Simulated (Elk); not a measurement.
**Magnetic state of NaTiS2 from several starts**

Wanted: the moments of NaTiS2 and the energy of each order that was tried.

Calculated with Elk 11.2.3 (patched build); PBE with U = 3.90 eV, J = 0.90 eV on Ti d; all-electron APW+lo, Dirac cores, scalar-relativistic bands.

## (1) Starting point

It takes space group R-3m (No. 166, trigonal). Conventional cell: a = 3.469 Å, b = 3.469 Å, c = 20.580 Å, α = 90.00°, β = 90.00°, γ = 120.00°. Na has 6 S at 2.98 Å nearest. Ti has 6 S at 2.35 Å nearest. Nearest to S lie 3 Ti at 2.35 Å and 3 Na at 2.98 Å. Farther neighbours and most contacts between anions are not listed.

## (2) Run 1 (ferro +)

Parallel moments need no larger cell; this start tests for a ferromagnetic state only. A Hubbard U of customary size acts on the open shell; it was not fitted to this crystal.

Moments are seeded by fields in the spheres (the last three columns under atoms), set against the wanted direction and reduced each loop.

elk.in reads:

```
tasks
  0
  33
  73

xctype
  20

rgkmax
  7.0

nempty
  12

swidth
  0.002

reducebf
  0.6

epsengy
  1e-05

maxscl
  100

lmaxi
  3

spinpol
  .true.

sppath
  './'

avec
  3.27772996316 1.89239827655 12.96352121493
  -3.27772996316 1.89239827655 12.96352121493
  0.00000000000 -3.78479655309 12.96352121493

atoms
  3
  'Na.in'
  1
  0.5000000000 0.5000000000 0.5000000000   0.000000 0.000000 0.000000
  'Ti.in'
  1
  0.0000000000 0.0000000000 0.0000000000   0.000000 0.000000 -0.100000
  'S.in'
  2
  0.2740000000 0.2740000000 0.2740000000   0.000000 0.000000 0.000000
  0.7260000000 0.7260000000 0.7260000000   0.000000 0.000000 0.000000

ngridk
  6 6 6

dft+u
  1 1
  2 2 0.143322 0.033074

plot3d
  0 0 0
  1 0 0
  0 1 0
  0 0 1
  36 36 36
```

Command:

```sh
$ OMP_NUM_THREADS=4 elk
```

Numbers of over 12 decimals in the logs are rounded to 6 here.

The log of the run:

```text
Warning(gndstate): core states of species 3 leak from the muffin-tin :   0.1439969027E-03
Warning(gndstate): forces or DFT+U at lmaxo under 8 : 6
  [figures from our tests cut]: type lmaxo 8 and lmaxapw 10

--- INFO.OUT ---
┌─────────────────────────┐
│ Elk code version 11.2.3 │
└─────────────────────────┘

All units are atomic (Hartree, Bohr, etc.)

┌─────────────────────────────────────────────────┐
│ Ground-state run starting from atomic densities │
└─────────────────────────────────────────────────┘

Lattice vectors :
   3.277729963       1.892398277       12.96352121
  -3.277729963       1.892398277       12.96352121
   0.000000000      -3.784796553       12.96352121

Reciprocal lattice vectors :
  0.9584659776      0.5533705902      0.1615606645
 -0.9584659776      0.5533705902      0.1615606645
 -0.7376209726E-17  -1.106741180      0.1615606646

Unit cell volume      :    482.4584844
Brillouin zone volume :   0.5141379444

Muffin-tin inner radius fraction :   0.1000000000E-01

Nuclei treated as point charges

Species : 1 (Na)
 parameters loaded from : Na.in
 name : sodium
 nuclear charge    :   -11.00000000
 electronic charge :    11.00000000
 atomic mass :    41907.78703
 muffin-tin radius :    2.200000000
 number of radial points in muffin-tin :    793
 inner part over the whole radius :   0.9883648912E-02
 number on inner part of muffin-tin    :    551
 approximate nuclear radius :   0.5574345702E-04
 number of mesh points to nuclear radius :    238
 atomic positions (lattice), magnetic fields (Cartesian) :
  1 :   0.00000000  0.00000000  0.00000000    0.00000000  0.00000000  0.00000000

Species : 2 (Ti)
 parameters loaded from : Ti.in
 name : titanium
 nuclear charge    :   -22.00000000
 electronic charge :    22.00000000
 atomic mass :    87256.20317
 muffin-tin radius :    2.286652169
 number of radial points in muffin-tin :    993
 inner part over the whole radius :   0.9972933542E-02
 number on inner part of muffin-tin    :    698
 approximate nuclear radius :   0.6805665174E-04
 number of mesh points to nuclear radius :    326
 atomic positions (lattice), magnetic fields (Cartesian) :
  1 :   0.50000000  0.50000000  0.50000000    0.00000000  0.00000000 -0.10000000

Species : 3 (S)
 parameters loaded from : S.in
 name : sulphur
 nuclear charge    :   -16.00000000
 electronic charge :    16.00000000
 atomic mass :    58450.91931
 muffin-tin radius :    2.096097821
 number of radial points in muffin-tin :    793
 inner part over the whole radius :   0.9844633046E-02
 number on inner part of muffin-tin    :    553
 approximate nuclear radius :   0.6195814986E-04
 number of mesh points to nuclear radius :    251
 atomic positions (lattice), magnetic fields (Cartesian) :
  1 :  -0.22600000 -0.22600000 -0.22600000    0.00000000  0.00000000  0.00000000
  2 :   0.22600000  0.22600000  0.22600000    0.00000000  0.00000000  0.00000000

Total number of atoms per unit cell :    4
Total muffin-tin volume :    171.8381520
 ratio of muffin-tin to unit cell volume :   0.3561718937

Spin treatment :
 spin-polarised
 global magnetic field (Cartesian) :    0.000000000       0.000000000       0.000000000
 collinear magnetisation in z-direction

Number of Bravais lattice symmetries :   12
Number of crystal symmetries         :   12
Crystal has inversion symmetry
Real symmetric eigensolver will be used

k-point grid :      6     6     6
k-point offset :    0.000000000       0.000000000       0.000000000
k-point set is reduced with full crystal symmetry group
Total number of k-points :       32

Muffin-tin radius times maximum |G+k| :    7.000000000
 using average radius
Maximum |G+k| for APW functions       :    3.226234704
Maximum (1/2)|G+k|²                   :    5.204295183
Maximum |G| for potential and density :    12.00000000
Constant for pseudocharge density :    7
 order of it for each species :   14  14  14
 order of it for pair densities of each species (exact exchange by exxq0 0: 14) :   10  11   9
Radial integration step length :    1

G-vector grid sizes :     54    54    54
Number of G-vectors :    14137

Maximum angular momentum used for
 APW functions            :    8
 outer part of muffin-tin :    6
 inner part of muffin-tin :    3

Total nuclear charge    :   -65.00000000
Total core charge       :    32.00000000
Total valence charge    :    33.00000000
Total excess charge     :    0.000000000
Total electronic charge :    65.00000000

Effective Wigner radius, rₛ :    1.210094613

Number of empty states         :     48
Total number of valence states :    130
Total number of core states    :     32

Third-order local-orbitals added for an l without core states : T
Total number of local-orbitals :     39

Exchange-correlation functional :     20     0     0
 Perdew-Burke-Ernzerhof, Phys. Rev. Lett. 77, 3865 (1996)
 gradient requirement :    1
 generalised gradient approximation (GGA)

DFT+U calculation
 fully localised limit (FLL)
 see Phys. Rev. B 52, R5467 (1995)
 species : 2 (Ti), l = 2, U =   0.14332200, J =   0.03307400

Smearing type :    3
 Fermi-Dirac
Smearing width :   0.2000000000E-02
Effective electronic temperature (K) :    631.5500496

Mixing type :    3
 Broyden mixing, J. Phys. A: Math. Gen. 17, L317 (1984)

Kohn-Sham potential initialised from atomic data

┌──────────────────────────────┐
│ Self-consistent loop started │
└──────────────────────────────┘

┌─────────────────┐
│ Loop number : 1 │
└─────────────────┘

Energies :
 Fermi                       :     0.122285
 sum of occupied eigenvalues :     -1035.3392702992
 electron kinetic            :      1826.8982462011
 core electron kinetic       :      1681.6267506534
 Coulomb                     :     -3534.4523713559
 Coulomb potential           :     -2713.7643481233
 nuclear-nuclear             :     -267.01906107366
 electron-nuclear            :     -3828.6468389560
 Hartree                     :      561.21352867379
 Madelung                    :     -2177.5701972943
 xc potential                :     -148.44293612031
 xc effective B-field        :    -0.16624528736898E-01
 external B-field            :      0.000000
 exchange                    :     -105.52283686015
 correlation                 :     -2.638061
 DFT+U                       :     0.23035940782154E-01
 electron entropic           :    -0.41326634392854E-03
 total energy                :     -1815.6924000625
 (external B-field energy excluded from total)

Density of states at Fermi energy :    27.10682195
 (states/Hartree/unit cell)

Estimated indirect band gap :   0.7685625966E-02
 from k-point 31 to k-point 31
Estimated direct band gap   :   0.7685625966E-02
 at k-point 31

Charges :
 core                        :    32.00000000
[...]
muffin-tins
  species : 1 (Na)
   atom 1                    :   0.1738571898E-02
  species : 2 (Ti)
   atom 1                    :   0.8108753427
  species : 3 (S)
   atom 1                    :  -0.1101896265E-01
   atom 2                    :  -0.1101896265E-01
 total in muffin-tins        :   0.7905759893
 total moment                :   0.9965929448

┌─────────────────┐
│ Loop number : 2 │
└─────────────────┘

Energies :
 Fermi                       :     0.138969
 sum of occupied eigenvalues :     -1035.2055228462
 electron kinetic            :      1828.2102904233
 core electron kinetic       :      1682.4791952487
 Coulomb                     :     -3534.1795079736
 Coulomb potential           :     -2715.0181652997
 nuclear-nuclear             :     -267.01906107366
 electron-nuclear            :     -3826.8226755226
 Hartree                     :      559.66222862271
 Madelung                    :     -2176.6704253237
 xc potential                :     -148.36923677331
 xc effective B-field        :    -0.16201252168772E-01
 external B-field            :      0.000000
 exchange                    :     -105.47682777793
 correlation                 :     -2.636387
 DFT+U                       :     0.19300871463814E-01
 electron entropic           :    -0.41036126933207E-03
 total energy                :     -1814.0635416923
 (external B-field energy excluded from total)

Density of states at Fermi energy :    28.95173358
 (states/Hartree/unit cell)

Estimated indirect band gap :   0.4168670921E-02
 from k-point 31 to k-point 31
Estimated direct band gap   :   0.4168670921E-02
 at k-point 31

Charges :
 core                        :    32.00000000
 valence                     :    33.00000000
 interstitial                :    5.772470520
 muffin-tins (core leakage)
  species : 1 (Na)
   atom 1                    :    9.990943089     ( -0.9715865534E-07)
  species : 2 (Ti)
   atom 1                    :    20.04066818     ( -0.2160523316E-06)
  species : 3 (S)
   atom 1                    :    14.59795911     (  0.1415954717E-03)
   atom 2                    :    14.59795911     (  0.1415954717E-03)
 total in muffin-tins        :    59.22752948
 total calculated charge     :    64.99830110
 total charge                :    65.00000000
 error                       :   0.1698898584E-02

Moments :
 interstitial                :   0.2352945427
 muffin-tins
  species : 1 (Na)
   atom 1                    :   0.2470552862E-02
  species : 2 (Ti)
   atom 1                    :   0.7781830172
  species : 3 (S)
   atom 1                    :  -0.7985627089E-02
   atom 2                    :  -0.7985627089E-02
 total in muffin-tins        :   0.7646823158
 total moment                :   0.9999768585

RMS change in Kohn-Sham potential (target) :    3.594855168     (  0.1000000000E-05)
Absolute change in total energy (target)   :    1.628858370     (  0.1000000000E-04)

[... loops 3 to 58 left out ...]

┌──────────────────┐
│ Loop number : 59 │
└──────────────────┘

Energies :
 Fermi                       :     0.242323
 sum of occupied eigenvalues :     -1028.1863478854
 electron kinetic            :      1827.2355385779
 core electron kinetic       :      1681.0332822878
 Coulomb                     :     -3533.9133876854
 Coulomb potential           :     -2715.6012637822
 nuclear-nuclear             :     -267.01906107366
 electron-nuclear            :     -3825.6818889722
 Hartree                     :      558.78756236044
 Madelung                    :     -2176.1127557943
 xc potential                :     -139.79552203900
 xc effective B-field        :    -0.25100717689184E-01
 external B-field            :      0.000000
 exchange                    :     -105.45785346936
 correlation                 :     -2.635577
 DFT+U                       :     0.36667034984374E-01
 electron entropic           :    -0.46275314540034E-04
 total energy                :     -1814.7346592838
 (external B-field energy excluded from total)

Density of states at Fermi energy :    2.428760375
 (states/Hartree/unit cell)

Estimated indirect band gap :   0.8877289854E-02
 from k-point 32 to k-point 29
Estimated direct band gap   :   0.1533113120E-01
 at k-point 32

Charges :
 core                        :    32.00000000
 valence                     :    33.00000000
 interstitial                :    5.915605592
 muffin-tins (core leakage)
  species : 1 (Na)
   atom 1                    :    10.03382877     ( -0.9715865312E-07)
  species : 2 (Ti)
   atom 1                    :    20.26470726     ( -0.2161100117E-06)
  species : 3 (S)
   atom 1                    :    14.39292919     (  0.1439968967E-03)
   atom 2                    :    14.39292919     (  0.1439968967E-03)
 total in muffin-tins        :    59.08439441
 total calculated charge     :    64.99825292
 total charge                :    65.00000000
 error                       :   0.1747078248E-02

Moments :
 interstitial                :   0.2326158759
 muffin-tins
  species : 1 (Na)
   atom 1                    :   0.8117654919E-02
  species : 2 (Ti)
   atom 1                    :   0.7493257737
  species : 3 (S)
   atom 1                    :   0.2743069169E-02
   atom 2                    :   0.2743069169E-02
 total in muffin-tins        :   0.7629295670
 total moment                :   0.9955454429

RMS change in Kohn-Sham potential (target) :   0.3249548064E-06 (  0.1000000000E-05)
Absolute change in total energy (target)   :   0.9345667877E-05 (  0.1000000000E-04)

Convergence targets achieved

┌──────────────────┐
│ Loop number : 60 │
└──────────────────┘

Energies :
 Fermi                       :     0.242323
 sum of occupied eigenvalues :     -1028.1863410665
 electron kinetic            :      1827.2355385215
 core electron kinetic       :      1681.0332840835
 Coulomb                     :     -3533.9133846612
 Coulomb potential           :     -2715.6012662193
 nuclear-nuclear             :     -267.01906107366
 electron-nuclear            :     -3825.6818804728
 Hartree                     :      558.78755688522
 Madelung                    :     -2176.1127515516
 xc potential                :     -139.79551255959
 xc effective B-field        :    -0.25100816890284E-01
 external B-field            :      0.000000
 exchange                    :     -105.45785339110
 correlation                 :     -2.635577
 DFT+U                       :     0.36667143041330E-01
 electron entropic           :    -0.46273608395272E-04
 total energy                :     -1814.7346561028
 (external B-field energy excluded from total)

Density of states at Fermi energy :    2.428655939
 (states/Hartree/unit cell)

Estimated indirect band gap :   0.8877537738E-02
 from k-point 32 to k-point 29
Estimated direct band gap   :   0.1533163847E-01
 at k-point 32

Charges :
 core                        :    32.00000000
 valence                     :    33.00000000
 interstitial                :    5.915605552
 muffin-tins (core leakage)
  species : 1 (Na)
   atom 1                    :    10.03382880     ( -0.9715865756E-07)
  species : 2 (Ti)
   atom 1                    :    20.26470687     ( -0.2161102710E-06)
  species : 3 (S)
   atom 1                    :    14.39292939     (  0.1439969027E-03)
   atom 2                    :    14.39292939     (  0.1439969027E-03)
 total in muffin-tins        :    59.08439445
 total calculated charge     :    64.99825292
 total charge                :    65.00000000
 error                       :   0.1747079014E-02

Moments :
 interstitial                :   0.2326154387
 muffin-tins
  species : 1 (Na)
   atom 1                    :   0.8117665351E-02
  species : 2 (Ti)
   atom 1                    :   0.7493267484
  species : 3 (S)
   atom 1                    :   0.2742883547E-02
   atom 2                    :   0.2742883547E-02
 total in muffin-tins        :   0.7629301809
 total moment                :   0.9955456196

┌──────────────────────────────┐
│ Self-consistent loop stopped │
└──────────────────────────────┘

Warning : core states of species 3 leak from the muffin-tin :   0.1439969027E-03

Warning : forces or DFT+U at lmaxo under 8 : 6

Wrote STATE.OUT
```

Wall time 6.8 min (4 threads of Arm Neoverse V1, shared host); peak memory 0.34 GiB.

Spin moment in the muffin-tin sphere by atom:

```csv
atom,spin moment in the muffin-tin sphere (μB)
Na1,0.008
Ti2,0.749
S3,0.003
S4,0.003
```

This step gave:

```yaml
density_of_states_at_the_fermi_level: 0.08925 states/eV/cell
moment_between_the_spheres: 0.2326 μB
magnetization: 0.9955 μB
final_state: ferromagnetic
```

After 60 cycles the largest moment stands at 0.749 μB.

(Continued in part 2 of 2.)

[Logs and program files are shortened in this print: banners, set-up blocks, solver, clock and traceback lines can be left out without a mark of their own.]

[Logs are printed without paths, hosts, clocks, repeated set-up lines and the standing remarks that a program may print on its own settings, such as how far it seeks lower states.]

[Hosts, paths, dates, database ids (printed as entryN), source tags and the programs' standing remarks are cut or masked in the printed files.]

[Where a cell is said to come from a database of computed structures, the database is the Materials Project.]
